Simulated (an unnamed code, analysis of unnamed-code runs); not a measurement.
# V_F in ScOF (P2_1/c), charge +1, part 2 of 2

How does the lattice of ScOF (P2_1/c) respond to V_F at charge +1, and which states lie at the filling edge? The model is a cell of 96 host atoms with 1 F taken out.

unnamed code; plane-wave PAW DFT, PBEsol; relaxation and single points of a defect supercell at fixed charge in a uniform background.

So far: Starting point; Geometry, PBEsol.

**3. Single point on the relaxed structure**

Level of this step: plane-wave PAW DFT, PBEsol; single point of a charged defect supercell on the structure relaxed with PBEsol (unnamed code).

This run also reports how far each state near the gap is spread.

qp1.point/input.yaml

```yaml
crystal:
  checkpoint: "../qp1.relax_smeared.run"
  host: checkpoint
total_charge: 1
basis:
  ecutwfc: 420
  xc_grid: 2
hamiltonian:
  xc: pbesol
kpoints:
  mp_grid: { grid: [1, 1, 1] }
scf:
  occupations: { method: fermi_dirac, width: 0.01 }
  max_iter: 80
output:
  forces: true
  eigenvalues: true
  charged_corrections:
    epsilon: [[3.33, 0.0, -0.09], [0.0, 4.06, 0.0], [-0.09, 0.0, 3.96]]
    static_epsilon: [[9.23, 0.0, -0.78], [0.0, 15.47, 0.0], [-0.78, 0.0, 14.34]]
    defect_position: [0.139551, 0.663631, 0.32953]
  eigenstates: { localisation: true }
  populations: true
  band_densities: [{ bands: [v1, v1] }, { bands: [c1, c1] }]
  write_density: true
  write_potential: true
  volumetric_format: npy
checkpoint:
  read: "../qp1.relax_smeared.run"
  write: "../qp1.point.run"
  compress: false
  write_wavefunctions: false
  write_every: 100000
```

The run is started by

```sh
$ dft run input.yaml --threads 4 --pin off --max-ram 7536MiB --backend cpu --events-out ev --progress --plain --runs-dir out
```

Numbers of over 12 decimals in the logs are rounded to 6 here.

What it wrote:

```text
[...]
crystal.checkpoint: the structure is that of <dir>, a `relax` run, at its step 6: its result, under pbesol at a charge of 1 e; 95 atoms read, 0 with a starting moment; crystal.structure_sha256 for this input is
[...]
Crystal: 95 atoms, lattice volume = 1084.796 Å³
Basis set: ecut = 420 eV, 21205 PW (Γ), exchange–correlation on 144×160×144 points (8 copies of the dense FFT grid, shifted against one another)
Bands: 475, of which v1, the nominal top of the filled ones, is band 380 counted from 1 (379 counted from 0)
Symmetry: 1 space group operations
[...]
k-points: 1
[...]
SCF iter   1: F=—  HF=-110527.642562 eV  |F-HF|=—  |Δ(HF+E_count)|=         —  Δρ=1.62e-6  dr2=3.44e-8  ethr=1.43e-11  ⟨swp⟩=5.0  Hψ=1193  notcnv=0
[...]
SCF iter   2: F=-110527.642562 eV  HF=-110527.642562 eV  |F-HF|=1.29e-8  |Δ(HF+E_count)|=   1.58e-8  Δρ=1.04e-6  dr2=1.70e-8  ethr=4.53e-12  ⟨swp⟩=8.0  Hψ=2276  notcnv=0
SCF 1 converged in 2 iterations: F = -110527.642562 eV  dr2 = 1.70e-8
[...]
SCF converged after 2 iterations
Free energy (F): -110527.642562 eV
[...]
Internal energy: -110527.642562 eV  (E = F + TS)
E sigma→0 (E₀):  -110527.642562 eV
Fermi energy:    9.622678 eV
[...]
--- Forces (eV/Å), atoms counted from 1 ---
  atom   1  Sc    -0.00125804    -0.00265628    -0.00189552
  atom   2  Sc    -0.00005285    -0.00015138     0.00156786
  [... 3 atoms left out ...]
  atom   6  Sc     0.00211238     0.00352471    -0.00124458
  atom   7  Sc    -0.00012557    -0.00088963     0.00049105
  [... 6 atoms left out ...]
  atom  14  O     -0.00157792    -0.00202744     0.00263857
  [... 3 atoms left out ...]
  atom  18  F     -0.00181256     0.00071361    -0.00068904
  atom  19  F     -0.00151544     0.00008771     0.00054258
  atom  20  F     -0.00800331    -0.00067323    -0.00008048
  [... 1 atom left out ...]
  atom  22  F      0.00142506    -0.00191702    -0.00378913
  [... 23 atoms left out ...]
  atom  46  F      0.00007712     0.00060603    -0.00198184
  [... 2 atoms left out ...]
  atom  49  Sc     0.00253746     0.00320389     0.00030117
  [... 9 atoms left out ...]
  atom  59  O      0.00124031     0.00059847     0.00076062
  [... 36 atoms left out ...]
  max |Σ_I F_I| component: 1.41e-5 eV/Å
[...]
F Makov-Payne    = n/a  (the rows are of the electrons' constant alone; dft place-levels tells what screens the charge)
[...]
--- Band table (eV) ---
[...]
--- Löwdin populations: 95 sites ---
  site symbol       q [e]
     0     Sc      9.7674
     1     Sc      9.7674
  [... 3 atoms left out ...]
     5     Sc      9.8024
     6     Sc      9.7996
  [... 6 atoms left out ...]
    13      O      6.6779
  [... 3 atoms left out ...]
    17      F      7.4867
    18      F      7.4828
    19      F      7.4762
  [... 1 atom left out ...]
    21      F      7.4862
  [... 23 atoms left out ...]
    45      F      7.4833
  [... 2 atoms left out ...]
    48     Sc      9.7990
  [... 9 atoms left out ...]
    58      O      6.7034
  [... 36 atoms left out ...]
  spilling = 0.002819 (of n_electrons = 760.000000)
--- Band densities, each state counted as filled ---
  window                                       electrons  max residual (eV)  cut levels
  bands: [v1, v1]                               2.000000             1.2e-9           0
  bands: [c1, c1]                               2.000000             6.6e-5           0
```

The job ended after 5.7 s (4 threads of Intel Xeon 6975P-C (Granite Rapids), shared host; peak memory 1.7 GiB).

From eigenstates.tsv, first k-point; energies on the run's zero. The participation number counts the atoms that a state is spread over, of 95; bands count from 0.

| spin | band | energy (eV) | occupation | participation | largest share on | share |
| --- | --- | --- | --- | --- | --- | --- |
| both | 374 | 7.273 | 2.00 | 27.4 | O13 | 0.06 |
| both | 375 | 7.287 | 2.00 | 27.5 | O60 | 0.08 |
| both | 376 | 7.316 | 2.00 | 28.3 | O56 | 0.08 |
| both | 377 | 7.335 | 2.00 | 28.5 | O12 | 0.08 |
| both | 378 | 7.351 | 2.00 | 20.7 | O86 | 0.10 |
| both | 379 | 7.396 | 2.00 | 27.0 | O58 | 0.07 |
| both | 380 | 11.849 | 0.00 | 11.0 | Sc6 | 0.22 |
| both | 381 | 11.990 | 0.00 | 35.8 | Sc53 | 0.06 |
| both | 382 | 12.005 | 0.00 | 26.6 | Sc6 | 0.08 |
| both | 383 | 12.028 | 0.00 | 37.9 | Sc55 | 0.06 |
| both | 384 | 12.047 | 0.00 | 38.5 | Sc54 | 0.05 |

Under PBEsol at the zone centre alone, the highest filled state is spread over 27 of 95 atoms, and the lowest empty one, 4.45 eV above it, is spread over 11 of 95 atoms.

Löwdin populations of the atoms near the centre, and their excess over far atoms of the same element, which can also hold differences between inequivalent host sites (the log counts sites from 0):

| atom | distance from the centre (Å) | electrons | excess |
| --- | --- | --- | --- |
| O59 | 2.27 | 6.703 | 0.036 |
| Sc6 | 2.29 | 9.802 | 0.033 |
| Sc7 | 2.34 | 9.800 | 0.030 |
| F20 | 2.37 | 7.476 | 0.002 |
| Sc49 | 2.38 | 9.799 | 0.029 |
| F46 | 2.50 | 7.483 | 0.009 |
| F19 | 2.61 | 7.483 | 0.009 |
| F18 | 2.63 | 7.487 | 0.013 |

Smooth density of the highest filled band in the bc plane at fractional x = 0.140, through the centre, with atoms of Sc and O and F within 0.45 Å of it.

Values in units of 1e-2 Å⁻³, 13 rows by 16 columns, each cell a mean:
```
0.0 0.7 1.9 0.1 0.0 0.1 0.1 0.1 0.1 0.0 0.0 0.0 0.0 0.0 0.0 0.0
0.0 0.1 0.2 0.0 0.0 0.0 0.0 0.1 0.1 0.0 0.0 0.0 0.0 0.0 0.0 0.0
0.0 0.5 2.6 0.3 0.1 0.9 0.2 0.0 0.0 0.0 0.0 0.0 0.0 0.0 0.0 0.0
0.0 1.1 2.0 0.1 0.1 0.8 0.2 0.0 0.0 0.0 0.0 0.0 0.0 0.1 0.0 0.0
0.1 0.4 0.4 0.0 0.0 0.0 0.0 0.0 0.0 0.0 0.0 0.0 0.0 0.0 0.0 0.1
0.1 0.2 1.2 0.3 0.0 0.0 0.0 0.0 0.0 0.0 0.0 0.0 0.0 0.0 0.0 0.2
0.0 1.0 2.8 0.2 0.0 0.0 0.0 0.0 0.0 0.0 0.0 0.0 0.0 0.0 0.0 0.0
0.0 0.7 1.3 0.1 0.0 0.0 0.0 0.2 0.1 0.0 0.0 0.0 0.0 0.0 0.0 0.0
0.0 0.3 0.3 0.0 0.1 0.1 0.2 0.1 0.0 0.0 0.0 0.0 0.0 0.0 0.0 0.0
0.1 1.6 3.0 0.4 0.1 0.3 0.7 0.1 0.0 0.0 0.0 0.0 0.0 0.0 0.0 0.0
0.0 0.4 3.5 0.7 0.0 0.0 0.1 0.0 0.0 0.0 0.0 0.0 0.0 0.0 0.0 0.0
0.0 0.1 0.2 0.1 0.0 0.1 0.1 0.0 0.0 0.0 0.0 0.0 0.0 0.0 0.0 0.1
0.0 0.8 3.3 0.3 0.0 0.8 0.9 0.1 0.0 0.0 0.0 0.0 0.0 0.0 0.0 0.0
```
Columns run along b (11.5 Å), rows up along c (10.4 Å). Atoms in or near the plane, at fractional coordinates: Sc at (0.99, 0.11), O at (0.12, 0.25), O at (0.12, 0.50), F at (0.82, 0.19), F at (0.59, 0.09), Sc at (0.98, 0.61), O at (0.12, 0.75), O at (0.13, 0.00), F at (0.66, 0.83), F at (0.84, 0.68), F at (0.60, 0.56).

Smooth density of the lowest empty band in the bc plane at fractional x = 0.140, through the centre, with atoms of Sc and O and F within 0.45 Å of it.

Ten steps, logarithmic in the rise over the least value, from '0' (0.00 Å⁻³) to '9' (0.10 Å⁻³), each cell a mean:
```
00001000000000101222100000000000
00000000000000222321000000000000
00000011100000222210000000000000
00000000000000000000110000000000
00000000000000000000000000000000
00000000000000000000000000000000
00000100000000000000000000000000
10000000000000000011000000000000
32100000123210000122100000000122
44310001244310000134210000000123
23210011234310121025740010000001
00121110012212354215522221000011
00021000000012587244445543000111
00000001111001697887777665111110
00000002210000578998888887400000
00000001210000206888889987510000
00001100000000014678889887401100
00013200001210013567888864321000
22101000002221012456777637720001
54100000002210011223454326664203
64000002201110000012111001554435
52100001200000000013200000233345
30000000000000000023100000111124
10000000001100000122100000000012
```
Columns run along b (11.5 Å), rows up along c (10.4 Å). Atoms in or near the plane, at fractional coordinates: Sc at (0.99, 0.11), O at (0.12, 0.25), O at (0.12, 0.50), F at (0.82, 0.19), F at (0.59, 0.09), Sc at (0.98, 0.61), O at (0.12, 0.75), O at (0.13, 0.00), F at (0.66, 0.83), F at (0.84, 0.68), F at (0.60, 0.56).

Valence density in the bc plane at fractional x = 0.140, through the centre, with atoms of Sc and O and F within 0.45 Å of it. It is the smooth field of the valence electrons, not physical close to the nuclei.

Ten steps, logarithmic in the rise over the least value, from '0' (0.01 × 1e0 e/Å³) to '9' (9.76 × 1e0 e/Å³), each cell a mean:
```
12478752234543345321100001245431
01345532122223577631222101356531
00122222111113688633565311244320
00122222112333465435898521222100
01345532234654222125898421111000
12478752236764200013564223432100
12578742235543100001221135774211
54455433343321000001111147985335
87422223543211000123321135764368
97422223443332100257752112332479
75455532245653101379852000111357
33478753246763222357641000123333
12478752235543455433310001355421
01355532122224687521000001466531
00122222111124687520000001355420
00122322122333454200000001222100
01345532235653211000000001211000
02478752246764200000000124542100
12578742235542100000000247974211
54455433343321000012211258984235
87422223543211000246531246753368
97422223443332101478742112221378
76456542235653111478741000011357
33478753246764211244320000123333
```
Columns run along b (11.5 Å), rows up along c (10.4 Å). Atoms in or near the plane, at fractional coordinates: Sc at (0.99, 0.11), O at (0.12, 0.25), O at (0.12, 0.50), F at (0.82, 0.19), F at (0.59, 0.09), Sc at (0.98, 0.61), O at (0.12, 0.75), O at (0.13, 0.00), F at (0.66, 0.83), F at (0.84, 0.68), F at (0.60, 0.56).

From the caveats of place-levels on the PBEsol run of this state at the zone centre alone, each cut to its opening words:

- charge +1: it parts from the run at its places by a charge that spreads by about 1.9 Å along one vector (1.6 Å or more is wide), by its potential at epsilon [[3.33, 0, [...]
- charge +1: its only k-point is the zone centre, where a defect's energies can be off by tenths of an eV or more
- charge +1: its displacements don't fall off away from the defect: farther atoms stand 0.021 Å off the host's places

**4. Outcome**

| Quantity | Value |
| --- | --- |
| charge | +1 |
| total moment | none, the run has no spin polarisation |
| energy gained in the first finished relaxation of this state as set up | 4.86 eV, from the randomly displaced start |
| largest displacement from the ideal sites | 0.27 Å |
| atoms nearest to the centre | O 2.27, Sc 2.29, Sc 2.34, F 2.37, Sc 2.38, F 2.50 Å |
| highest filled state at the first k-point | spread over 27 of 95 atoms |
| lowest empty state at the first k-point | 4.45 eV above it, spread over 11 of 95 atoms |

**Reading.** At charge +1 the cell relaxes by 4.86 eV from its start (a figure that depends in part on that start) in its first finished relaxation; after the last one (PBEsol) atoms stand up to 0.27 Å from the ideal sites; at the first k-point the highest filled state is spread over 27 of 95 atoms and the lowest empty one lies 4.45 eV above it. place-levels (PBEsol) holds charge +1 at 0 μB, and puts (+1/0) at 3.76 eV above the valence top, with a gap of 4.55 eV. The energy fell by 4.862 eV from the randomly displaced start; against the sites as typed, O59 ends farthest off, by 0.27 Å, once the mean shift is taken out. Against a neutral run at the same places, place-levels reads the difference in charge as wide (1.93 Å where it is widest against the cell, wide from 1.58 Å); the carrier so read can be that of either run. What this leaves open: sampling at the zone centre alone can move energies of charged and open-shell states by tenths of an eV or more in cells of this size; PBEsol makes the gap too small and tends to spread out bound carriers.

[Logs are printed without paths, hosts, clocks, repeated set-up lines and the standing remarks that a program may print on its own settings, such as how far it seeks lower states.]

[Hosts, paths, dates, database ids (printed as entryN), source tags and the programs' standing remarks are cut or masked in the printed files.]

[A defect's name tells the site on which it was built; relaxed atoms can leave that site.]

[For some hosts the program warned that the k-mesh of the response run may be too coarse for force constants and the static dielectric constant; such warnings are not shown here.]
